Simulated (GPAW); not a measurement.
## Near-edge structure at the Zn K edge of TiZnO3 (R-3)

What does one-electron theory with a core hole give for the Zn K edge of TiZnO3 (R-3)?

Method: X-ray absorption from dipole matrix elements to empty bands, plane-wave PAW LDA, in GPAW 26.7.0.

Most raw output is cut from this account.

### 1. Set-up

The structure is trigonal, space group R-3 (No. 148). The conventional cell has a = 5.129 Å, b = 5.129 Å, c = 14.084 Å, α = 90.00°, β = 90.00°, γ = 120.00°. Nearest to Zn lie 6 O at 2.05 to 2.26 Å. Nearest to Ti lie 6 O at 1.89 to 2.11 Å. Nearest to O lie 2 Ti at 1.89 to 2.11 Å and 2 Zn at 2.05 to 2.26 Å. Farther neighbours and most contacts between anions are not listed.

### 2. The field without a hole

The ground state comes first: it tells whether the system has a gap, which decides how the excited electron is treated.

Input file scf.py:

```python
import numpy as np
from ase import Atoms
from ase.parallel import parprint, paropen
from gpaw import GPAW, PW, FermiDirac, Mixer, MixerDif, setup_paths
from gpaw.test import gen
setup_paths.insert(0, '.')
gen('Zn', name='nch1s', xcname='LDA', corehole=(1, 0, 0), write_xml=True)
from gpaw.mpi import world
world.barrier()

atoms = Atoms('Zn2Ti2O6',
    cell=[[2.56460013, 1.48067258, 4.69462364],
     [-2.56460013, 1.48067258, 4.69462364],
     [0, -2.96134515, 4.69462364]],
    scaled_positions=[[0.360676, 0.360676, 0.360676],
     [0.639324, 0.639324, 0.639324],
     [0.145602, 0.145602, 0.145602],
     [0.854398, 0.854398, 0.854398],
     [0.77646, 0.436772, 0.0505],
     [0.436772, 0.0505, 0.77646],
     [0.0505, 0.77646, 0.436772],
     [0.563228, 0.9495, 0.22354],
     [0.22354, 0.563228, 0.9495],
     [0.9495, 0.22354, 0.563228]],
    pbc=True)
atoms.calc = calc = GPAW(legacy_gpaw=True, mode=PW(500, force_complex_dtype=True), xc='LDA', setups={0: 'nch1s'},
    kpts={'size': (6, 6, 6), 'gamma': True}, occupations=FermiDirac(0.05),
    charge=0, mixer=Mixer(0.1, 5, 50), maxiter=150,
    convergence={'density': 0.0001, 'eigenstates': 1e-6}, txt='scf.txt')
energy = atoms.get_potential_energy() + calc.get_reference_energy()
ef = calc.get_fermi_level()
out = dict(energy=energy, fermi=ef, forces=atoms.get_forces().tolist())
parprint(f'all-electron energy {energy:.4f} eV, Fermi level {ef:.4f} eV')
ev = np.array([[calc.get_eigenvalues(k, s) for k in range(len(calc.get_ibz_k_points()))] for s in range(calc.get_number_of_spins())])
out['homo'], out['lumo'], out['counts'] = ev[ev < ef].max(), ev[ev > ef].min(), sorted(set((ev < ef).sum((0, 2)).tolist()))
out['filled'] = (ev[:, 0] < ef).sum(1).tolist()
import json
with paropen('out.json', 'w') as f:
    json.dump(out, f)
```

Run with:

```bash
$ OMP_NUM_THREADS=1 mpirun -n 4 gpaw python scf.py
```

Wall time 82 s (4 MPI ranks of Intel Xeon 6975P-C (Granite Rapids), shared host); peak memory 0.37 GiB; 5.4 min of CPU time.

The mesh shows a gap of 3.02 eV, so the hole is first treated in a charged cell, without the excited electron.

### 3. Spectrum without a core hole, Zn atom 1

This cheap baseline ignores the attraction of the hole: it shows the absorber's empty states as they are in the ground state. The data set with a hole of occupation 0 only carries the core orbital.

The absorber has 3 O at 2.05 Å and 3 O at 2.26 Å (distorted octahedral, site symmetry 3).

Input file xas.py:

```python
import numpy as np
from ase import Atoms
from ase.parallel import parprint, paropen
from gpaw import GPAW, PW, FermiDirac, Mixer, MixerDif, setup_paths
from gpaw.test import gen
setup_paths.insert(0, '.')
gen('Zn', name='nch1s', xcname='LDA', corehole=(1, 0, 0), write_xml=True)
from gpaw.mpi import world
world.barrier()

atoms = Atoms('Zn2Ti2O6',
    cell=[[2.56460013, 1.48067258, 4.69462364],
     [-2.56460013, 1.48067258, 4.69462364],
     [0, -2.96134515, 4.69462364]],
    scaled_positions=[[0.360676, 0.360676, 0.360676],
     [0.639324, 0.639324, 0.639324],
     [0.145602, 0.145602, 0.145602],
     [0.854398, 0.854398, 0.854398],
     [0.77646, 0.436772, 0.0505],
     [0.436772, 0.0505, 0.77646],
     [0.0505, 0.77646, 0.436772],
     [0.563228, 0.9495, 0.22354],
     [0.22354, 0.563228, 0.9495],
     [0.9495, 0.22354, 0.563228]],
    pbc=True)
atoms.calc = calc = GPAW(legacy_gpaw=True, mode=PW(500, force_complex_dtype=True), xc='LDA', setups={0: 'nch1s'},
    kpts={'size': (6, 6, 6), 'gamma': True}, occupations=FermiDirac(0.02),
    charge=0, mixer=Mixer(0.1, 5, 50), maxiter=150,
    convergence={'density': 0.0001, 'eigenstates': 1e-6}, txt='scf.txt')
energy = atoms.get_potential_energy() + calc.get_reference_energy()
ef = calc.get_fermi_level()
out = dict(energy=energy, fermi=ef, forces=atoms.get_forces().tolist())
parprint(f'all-electron energy {energy:.4f} eV, Fermi level {ef:.4f} eV')
ev = np.array([[calc.get_eigenvalues(k, s) for k in range(len(calc.get_ibz_k_points()))] for s in range(calc.get_number_of_spins())])
out['homo'], out['lumo'], out['counts'] = ev[ev < ef].max(), ev[ev > ef].min(), sorted(set((ev < ef).sum((0, 2)).tolist()))
out['filled'] = (ev[:, 0] < ef).sum(1).tolist()

from ase.units import Ha
from gpaw.xas import dipole_matrix_elements
nb = int(calc.get_number_of_electrons() / 2) + 77
top, nb = nb, nb + 8 + nb // 12
nscf = calc.fixed_density(kpts={'size': (5, 5, 5), 'gamma': True}, nbands=nb,
    convergence={'bands': top, 'eigenstates': 5e-3}, maxiter=60, txt='nscf.txt')
cell = atoms.cell.array
ops = [cell.T @ U.T @ np.linalg.inv(cell.T) for U in nscf.wfs.kd.symmetry.op_scc]
filled = [42]  # bands filled in the ground state, by spin
E = np.arange(-25, 34, 0.1)
fwhm = np.interp(E, [4, 25], [1.67, 3.5])
Y, X, zero, highest = 0, 0, 1e9, 1e9
for spin in range(nscf.get_number_of_spins()):
    wfs = nscf.wfs
    mine = wfs.bd.get_slice()  # this rank's bands
    A = dipole_matrix_elements(wfs.setups[0])
    eps = np.zeros((wfs.kd.nibzkpts, nb))
    d = np.zeros((3, A.shape[1], wfs.kd.nibzkpts, nb), complex)
    for kpt in wfs.kpt_u:
        if kpt.s == spin and 0 in kpt.P_ani:
            eps[kpt.k, mine] = kpt.eps_n * Ha
            d[:, :, kpt.k, mine] = (kpt.weight * wfs.nspins / 2) ** 0.5 * np.inner(A, kpt.P_ani[0])
    world.sum(eps)
    world.sum(d)
    T = np.einsum('amkn,bmkn->abkn', d, d.conj()).real
    T = sum(np.einsum('ai,ijkn,bj->abkn', R, T, R) for R in ops) / len(ops)
    empty = np.ones_like(eps, bool) & (np.arange(nb) >= filled[spin])
    zero, highest = min(zero, eps[empty].min()), min(highest, eps[:, top - 1].min())
    lines = [(eps, T, empty)] if spin == 0 else lines + [(eps, T, empty)]
for eps, T, empty in lines:
    f = np.einsum('aakn->akn', T).reshape(3, -1)
    x = eps.ravel() - zero
    w = np.interp(x, E, fwhm) / 2.35482
    g = np.exp(-0.5 * ((E[:, None] - x) / w) ** 2) / (w * (2 * np.pi) ** 0.5)
    Y = Y + (f * empty.ravel()) @ g.T
    X = X + (f * ~empty.ravel()) @ g.T
out.update(E=E.round(2).tolist(), xas=Y.tolist(), xes=X.tolist(), zero=zero, valid=highest - zero, nk=len(eps), nb=nb)
for i in range(0, len(E), 10):
    parprint(f'{E[i]:7.2f}', *(f'{v:10.3e}' for v in Y[:, i]))
import json
with paropen('out.json', 'w') as f:
    json.dump(out, f)
```

Run with:

```bash
$ OMP_NUM_THREADS=1 mpirun -n 4 gpaw python xas.py
```

Elapsed: 2.4 min, on 4 MPI ranks; peak memory 0.59 GiB.

The Zn K spectrum, Zn atom 1, no core hole (energy from the lowest empty level; intensity scaled to a mean of 1 over the first 20 eV; polarised curves are means over the symmetry-equivalent atoms):

| E (eV) | isotropic | ε ⊥ c | ε ∥ c |
| --- | --- | --- | --- |
| -2.00 | 0.00 | 0.00 | 0.00 |
| -1.25 | 0.01 | 0.01 | 0.01 |
| -0.50 | 0.04 | 0.05 | 0.04 |
| 0.25 | 0.12 | 0.13 | 0.10 |
| 1.00 | 0.14 | 0.14 | 0.12 |
| 1.75 | 0.11 | 0.12 | 0.09 |
| 2.50 | 0.15 | 0.16 | 0.11 |
| 3.25 | 0.16 | 0.16 | 0.14 |
| 4.00 | 0.11 | 0.08 | 0.16 |
| 4.75 | 0.16 | 0.07 | 0.34 |
| 5.50 | 0.47 | 0.26 | 0.88 |
| 6.25 | 0.96 | 0.71 | 1.47 |
| 7.00 | 1.42 | 1.31 | 1.63 |
| 7.75 | 1.75 | 1.78 | 1.69 |
| 8.50 | 1.98 | 1.99 | 1.96 |
| 9.25 | 2.09 | 2.05 | 2.16 |
| 10.00 | 1.90 | 1.90 | 1.89 |
| 10.75 | 1.54 | 1.60 | 1.41 |
| 11.50 | 1.40 | 1.45 | 1.30 |
| 12.25 | 1.47 | 1.44 | 1.54 |
| 13.00 | 1.51 | 1.43 | 1.65 |
| 13.75 | 1.47 | 1.48 | 1.47 |
| 14.50 | 1.40 | 1.52 | 1.15 |
| 15.25 | 1.26 | 1.44 | 0.90 |
| 16.00 | 1.08 | 1.24 | 0.75 |
| 16.75 | 0.92 | 1.04 | 0.69 |
| 17.50 | 0.83 | 0.90 | 0.68 |
| 18.25 | 0.78 | 0.81 | 0.72 |
| 19.00 | 0.76 | 0.75 | 0.77 |
| 19.75 | 0.74 | 0.71 | 0.81 |
| 20.50 | 0.73 | 0.69 | 0.80 |
| 21.25 | 0.71 | 0.70 | 0.74 |
| 22.00 | 0.68 | 0.70 | 0.65 |
| 22.75 | 0.65 | 0.69 | 0.56 |
| 23.50 | 0.61 | 0.67 | 0.50 |
| 24.25 | 0.60 | 0.65 | 0.49 |
| 25.00 | 0.61 | 0.65 | 0.53 |
| 25.75 | 0.65 | 0.67 | 0.60 |
| 26.50 | 0.69 | 0.71 | 0.66 |
| 27.25 | 0.73 | 0.75 | 0.69 |
| 28.00 | 0.74 | 0.77 | 0.68 |
| 28.75 | 0.72 | 0.76 | 0.64 |
| 29.50 | 0.70 | 0.74 | 0.62 |
| 30.25 | 0.68 | 0.72 | 0.62 |
| 31.00 | 0.69 | 0.70 | 0.66 |
| 31.75 | 0.71 | 0.70 | 0.75 |

Main maxima below 30 eV (height): 3.0 eV (0.16), 9.2 eV (2.09), 13.0 eV (1.51) and 27.8 eV (0.74). A K edge sees empty p states on the absorber.

The same matrix elements for filled bands give the Zn K emission of Zn atom 1 (ground-state approximation; energy from the lowest empty level, largest value 1):

| E (eV) | emission |
| --- | --- |
| -24.00 | 0.00 |
| -23.25 | 0.00 |
| -22.50 | 0.00 |
| -21.75 | 0.00 |
| -21.00 | 0.01 |
| -20.25 | 0.08 |
| -19.50 | 0.20 |
| -18.75 | 0.22 |
| -18.00 | 0.09 |
| -17.25 | 0.01 |
| -16.50 | 0.00 |
| -15.75 | 0.00 |
| -15.00 | 0.00 |
| -14.25 | 0.00 |
| -13.50 | 0.00 |
| -12.75 | 0.00 |
| -12.00 | 0.00 |
| -11.25 | 0.00 |
| -10.50 | 0.00 |
| -9.75 | 0.01 |
| -9.00 | 0.10 |
| -8.25 | 0.36 |
| -7.50 | 0.65 |
| -6.75 | 0.83 |
| -6.00 | 0.97 |
| -5.25 | 1.00 |
| -4.50 | 0.90 |
| -3.75 | 0.64 |
| -3.00 | 0.29 |
| -2.25 | 0.07 |
| -1.50 | 0.01 |
| -0.75 | 0.00 |
| 0.00 | 0.00 |
| 0.75 | 0.00 |
| 1.50 | 0.00 |
| 2.25 | 0.00 |
| 3.00 | 0.00 |

Emission maxima: -19.0 eV (0.24) and -5.4 eV (1.00).

### 4. Reference energy of the cell

The photon energy needs a difference of total energies, so the cell and mesh of the coming hole run are first run without a hole.

This run holds the same structure in another cell (a 5.551 → 5.129 Å, b 5.551 → 5.129 Å, α 55.0 → 90.0°, β 55.0 → 117.5°, γ 55.0 → 120.0°).

scf.py: that of step 2 with these lines changed.

```diff
@@ -11,18 +11,18 @@
 atoms = Atoms('Zn2Ti2O6',
-    cell=[[2.56460013, 1.48067258, 4.69462364],
-     [-2.56460013, 1.48067258, 4.69462364],
-     [0, -2.96134515, 4.69462364]],
-    scaled_positions=[[0.360676, 0.360676, 0.360676],
-     [0.639324, 0.639324, 0.639324],
-     [0.145602, 0.145602, 0.145602],
-     [0.854398, 0.854398, 0.854398],
-     [0.77646, 0.436772, 0.0505],
-     [0.436772, 0.0505, 0.77646],
-     [0.0505, 0.77646, 0.436772],
-     [0.563228, 0.9495, 0.22354],
-     [0.22354, 0.563228, 0.9495],
-     [0.9495, 0.22354, 0.563228]],
+    cell=[[-5.12920026, 0, 0],
+     [2.56460013, -4.44201773, 0],
+     [2.56460013, 1.48067258, 4.69462364]],
+    scaled_positions=[[0.721352, 0.360676, 0.082028],
+     [0.278648, 0.639324, 0.917972],
+     [0.291204, 0.145602, 0.436806],
+     [0.708796, 0.854398, 0.563194],
+     [0.487272, 0.0505, 0.263732],
+     [0.82696, 0.77646, 0.263732],
+     [0.213232, 0.436772, 0.263732],
+     [0.17304, 0.22354, 0.736268],
+     [0.512728, 0.9495, 0.736268],
+     [0.786768, 0.563228, 0.736268]],
     pbc=True)
 atoms.calc = calc = GPAW(legacy_gpaw=True, mode=PW(500, force_complex_dtype=True), xc='LDA', setups={0: 'nch1s'},
-    kpts={'size': (6, 6, 6), 'gamma': True}, occupations=FermiDirac(0.05),
+    kpts={'size': (5, 5, 5), 'gamma': True}, occupations=FermiDirac(0.02),
     charge=0, mixer=Mixer(0.1, 5, 50), maxiter=150,
```

Run with:

```bash
$ OMP_NUM_THREADS=1 mpirun -n 4 gpaw python scf.py
```

Elapsed: 47 s, on 4 MPI ranks; peak memory 0.31 GiB; 3.1 min of CPU time.

Reference energy: -156167.660 eV with the cores included.

### 5. Spectrum with FCH, Zn atom 1

The holes are 5.1 Å apart. In GPAW the data set carries the hole's charge, so charge=0 means a charged cell and charge=-1 a neutral one. The excited electron is left out and a uniform background balances the charge. After the field has converged, empty bands are computed with the density fixed and the dipole matrix elements are summed.

xas.py: that of step 3 with these lines changed.

```diff
@@ -6,3 +6,3 @@
 setup_paths.insert(0, '.')
-gen('Zn', name='nch1s', xcname='LDA', corehole=(1, 0, 0), write_xml=True)
+gen('Zn', name='fch1s', xcname='LDA', corehole=(1, 0, 1), write_xml=True)
 from gpaw.mpi import world
@@ -11,18 +11,18 @@
 atoms = Atoms('Zn2Ti2O6',
-    cell=[[2.56460013, 1.48067258, 4.69462364],
-     [-2.56460013, 1.48067258, 4.69462364],
-     [0, -2.96134515, 4.69462364]],
-    scaled_positions=[[0.360676, 0.360676, 0.360676],
-     [0.639324, 0.639324, 0.639324],
-     [0.145602, 0.145602, 0.145602],
-     [0.854398, 0.854398, 0.854398],
-     [0.77646, 0.436772, 0.0505],
-     [0.436772, 0.0505, 0.77646],
-     [0.0505, 0.77646, 0.436772],
-     [0.563228, 0.9495, 0.22354],
-     [0.22354, 0.563228, 0.9495],
-     [0.9495, 0.22354, 0.563228]],
+    cell=[[-5.12920026, 0, 0],
+     [2.56460013, -4.44201773, 0],
+     [2.56460013, 1.48067258, 4.69462364]],
+    scaled_positions=[[0.721352, 0.360676, 0.082028],
+     [0.278648, 0.639324, 0.917972],
+     [0.291204, 0.145602, 0.436806],
+     [0.708796, 0.854398, 0.563194],
+     [0.487272, 0.0505, 0.263732],
+     [0.82696, 0.77646, 0.263732],
+     [0.213232, 0.436772, 0.263732],
+     [0.17304, 0.22354, 0.736268],
+     [0.512728, 0.9495, 0.736268],
+     [0.786768, 0.563228, 0.736268]],
     pbc=True)
-atoms.calc = calc = GPAW(legacy_gpaw=True, mode=PW(500, force_complex_dtype=True), xc='LDA', setups={0: 'nch1s'},
-    kpts={'size': (6, 6, 6), 'gamma': True}, occupations=FermiDirac(0.02),
+atoms.calc = calc = GPAW(legacy_gpaw=True, mode=PW(500, force_complex_dtype=True), xc='LDA', setups={0: 'fch1s'},
+    kpts={'size': (5, 5, 5), 'gamma': True}, occupations=FermiDirac(0.02),
     charge=0, mixer=Mixer(0.1, 5, 50), maxiter=150,
@@ -46,3 +46,3 @@
 filled = [42]  # bands filled in the ground state, by spin
-E = np.arange(-25, 34, 0.1)
+E = np.arange(-6, 34, 0.1)
 fwhm = np.interp(E, [4, 25], [1.67, 3.5])
```

Run with:

```bash
$ OMP_NUM_THREADS=1 mpirun -n 4 gpaw python xas.py
```

Wall time 1.8 min (4 MPI ranks); peak memory 0.51 GiB; 7.3 min of CPU time.

The Zn K spectrum, Zn atom 1, full core hole (charged cell) (energy from the lowest empty level; intensity scaled to a mean of 1 over the first 20 eV; polarised curves are means over the symmetry-equivalent atoms):

| E (eV) | isotropic | ε ⊥ c | ε ∥ c |
| --- | --- | --- | --- |
| -2.0 | 0.00 | 0.00 | 0.00 |
| -1.5 | 0.00 | 0.00 | 0.00 |
| -1.0 | 0.01 | 0.01 | 0.01 |
| -0.5 | 0.04 | 0.05 | 0.04 |
| 0.0 | 0.10 | 0.11 | 0.10 |
| 0.5 | 0.17 | 0.18 | 0.17 |
| 1.0 | 0.21 | 0.20 | 0.21 |
| 1.5 | 0.19 | 0.18 | 0.19 |
| 2.0 | 0.18 | 0.19 | 0.16 |
| 2.5 | 0.23 | 0.25 | 0.18 |
| 3.0 | 0.29 | 0.31 | 0.24 |
| 3.5 | 0.30 | 0.29 | 0.32 |
| 4.0 | 0.30 | 0.21 | 0.48 |
| 4.5 | 0.45 | 0.22 | 0.91 |
| 5.0 | 0.86 | 0.43 | 1.73 |
| 5.5 | 1.55 | 1.00 | 2.66 |
| 6.0 | 2.33 | 1.93 | 3.14 |
| 6.5 | 2.88 | 2.90 | 2.86 |
| 7.0 | 2.99 | 3.38 | 2.22 |
| 7.5 | 2.63 | 3.07 | 1.76 |
| 8.0 | 2.13 | 2.37 | 1.64 |
| 8.5 | 1.77 | 1.79 | 1.73 |
| 9.0 | 1.59 | 1.51 | 1.74 |
| 9.5 | 1.43 | 1.38 | 1.53 |
| 10.0 | 1.25 | 1.27 | 1.21 |
| 10.5 | 1.10 | 1.17 | 0.97 |
| 11.0 | 1.05 | 1.12 | 0.91 |
| 11.5 | 1.08 | 1.12 | 1.00 |
| 12.0 | 1.12 | 1.12 | 1.11 |
| 12.5 | 1.11 | 1.09 | 1.15 |
| 13.0 | 1.07 | 1.05 | 1.10 |
| 13.5 | 1.01 | 1.03 | 0.96 |
| 14.0 | 0.95 | 1.02 | 0.80 |
| 14.5 | 0.88 | 1.00 | 0.65 |
| 15.0 | 0.81 | 0.95 | 0.54 |
| 15.5 | 0.74 | 0.87 | 0.47 |
| 16.0 | 0.67 | 0.78 | 0.44 |
| 16.5 | 0.62 | 0.71 | 0.44 |
| 17.0 | 0.59 | 0.65 | 0.46 |
| 17.5 | 0.57 | 0.61 | 0.49 |
| 18.0 | 0.57 | 0.59 | 0.54 |
| 18.5 | 0.57 | 0.57 | 0.59 |
| 19.0 | 0.57 | 0.55 | 0.62 |
| 19.5 | 0.57 | 0.53 | 0.65 |
| 20.0 | 0.57 | 0.53 | 0.65 |
| 20.5 | 0.57 | 0.54 | 0.64 |
| 21.0 | 0.57 | 0.55 | 0.61 |
| 21.5 | 0.57 | 0.57 | 0.56 |
| 22.0 | 0.56 | 0.59 | 0.52 |
| 22.5 | 0.55 | 0.59 | 0.47 |
| 23.0 | 0.53 | 0.58 | 0.44 |
| 23.5 | 0.52 | 0.57 | 0.42 |
| 24.0 | 0.51 | 0.55 | 0.43 |
| 24.5 | 0.51 | 0.53 | 0.45 |
| 25.0 | 0.51 | 0.53 | 0.49 |
| 25.5 | 0.53 | 0.53 | 0.53 |
| 26.0 | 0.56 | 0.55 | 0.57 |
| 26.5 | 0.58 | 0.57 | 0.59 |
| 27.0 | 0.60 | 0.60 | 0.60 |
| 27.5 | 0.61 | 0.62 | 0.59 |
| 28.0 | 0.60 | 0.62 | 0.57 |
| 28.5 | 0.60 | 0.62 | 0.55 |
| 29.0 | 0.58 | 0.61 | 0.54 |
| 29.5 | 0.58 | 0.60 | 0.54 |
| 30.0 | 0.58 | 0.59 | 0.55 |
| 30.5 | 0.59 | 0.59 | 0.58 |
| 31.0 | 0.60 | 0.59 | 0.63 |
| 31.5 | 0.63 | 0.60 | 0.69 |
| 32.0 | 0.66 | 0.61 | 0.75 |

Main maxima below 30 eV (height): 6.8 eV (3.02) and 12.2 eV (1.12). 

The hole costs E(hole) − E(ground) = 9664.95 eV, and the lowest empty level of the hole cell on the spectrum's mesh lies at 7.23 eV, which puts the zero at 9672.18 eV. One term is added: -30.82 eV, since the hole is spin-paired here and a spin-polarised one costs that much less in the free atom (computed apart). The photon energy is then 9641.36 eV. The tabulated edge of the element is 9659 eV. The functional and the charged cell's background leave an error in such absolute values: in the free atom LDA prices this hole 19.1 eV below PBE (computed apart), and PBE is itself good to a few eV.

### 6. Excitation energy, Zn atom 1

With the excited electron kept in the cell the system stays neutral, and the energy difference is an excitation energy by itself. In a small cell that electron takes up a good share of the lowest empty band, or all of one, which shifts the value from the true onset.

Changed against the first core-hole run: core hole to XCH, with the smearing that suits a partly filled band.

scf.py: that of step 4 with these lines changed.

```diff
@@ -6,3 +6,3 @@
 setup_paths.insert(0, '.')
-gen('Zn', name='nch1s', xcname='LDA', corehole=(1, 0, 0), write_xml=True)
+gen('Zn', name='fch1s', xcname='LDA', corehole=(1, 0, 1), write_xml=True)
 from gpaw.mpi import world
@@ -25,5 +25,5 @@
     pbc=True)
-atoms.calc = calc = GPAW(legacy_gpaw=True, mode=PW(500, force_complex_dtype=True), xc='LDA', setups={0: 'nch1s'},
-    kpts={'size': (5, 5, 5), 'gamma': True}, occupations=FermiDirac(0.02),
-    charge=0, mixer=Mixer(0.1, 5, 50), maxiter=150,
+atoms.calc = calc = GPAW(legacy_gpaw=True, mode=PW(500, force_complex_dtype=True), xc='LDA', setups={0: 'fch1s'},
+    kpts={'size': (5, 5, 5), 'gamma': True}, occupations=FermiDirac(0.04),
+    charge=-1, mixer=Mixer(0.1, 5, 50), maxiter=150,
     convergence={'density': 0.0001, 'eigenstates': 1e-6}, txt='scf.txt')
```

Run with:

```bash
$ OMP_NUM_THREADS=1 mpirun -n 4 gpaw python scf.py
```

It took 57 s on 4 MPI ranks; peak memory 0.31 GiB.

The total-energy difference is 9672.41 eV. With the free-atom term of -30.82 eV for this edge, the photon energy is 9641.59 eV.

### 7. Reference energy of the cell

The mesh changes for the next run, so it gets a reference energy of its own.

scf.py: that of step 6 with these lines changed.

```diff
@@ -6,3 +6,3 @@
 setup_paths.insert(0, '.')
-gen('Zn', name='fch1s', xcname='LDA', corehole=(1, 0, 1), write_xml=True)
+gen('Zn', name='nch1s', xcname='LDA', corehole=(1, 0, 0), write_xml=True)
 from gpaw.mpi import world
@@ -25,5 +25,5 @@
     pbc=True)
-atoms.calc = calc = GPAW(legacy_gpaw=True, mode=PW(500, force_complex_dtype=True), xc='LDA', setups={0: 'fch1s'},
-    kpts={'size': (5, 5, 5), 'gamma': True}, occupations=FermiDirac(0.04),
-    charge=-1, mixer=Mixer(0.1, 5, 50), maxiter=150,
+atoms.calc = calc = GPAW(legacy_gpaw=True, mode=PW(500, force_complex_dtype=True), xc='LDA', setups={0: 'nch1s'},
+    kpts={'size': (1, 1, 1), 'gamma': True}, occupations=FermiDirac(0.02),
+    charge=0, mixer=Mixer(0.1, 5, 50), maxiter=150,
     convergence={'density': 0.0001, 'eigenstates': 1e-6}, txt='scf.txt')
```

The job ended after 7.5 s (4 MPI ranks; peak memory 0.2 GiB; 29 s of CPU time).

The run finished; it serves as a test, and its numbers are not taken as the result.

[end of part 1 of 2]

[Logs are printed without paths, hosts, clocks, repeated set-up lines and the standing remarks that a program may print on its own settings, such as how far it seeks lower states.]

[Hosts, paths, dates, database ids (printed as entryN), source tags and the programs' standing remarks are cut or masked in the printed files.]

[Lists of maxima count a maximum above −3 eV only where it reaches 4 % of the highest in the window and stands out from its surroundings by 2 % of it (1.5 % where it reaches 55 %); shoulders and weaker maxima are passed over, and of the rest the first, up to two pre-edge ones and the few strongest are named.]
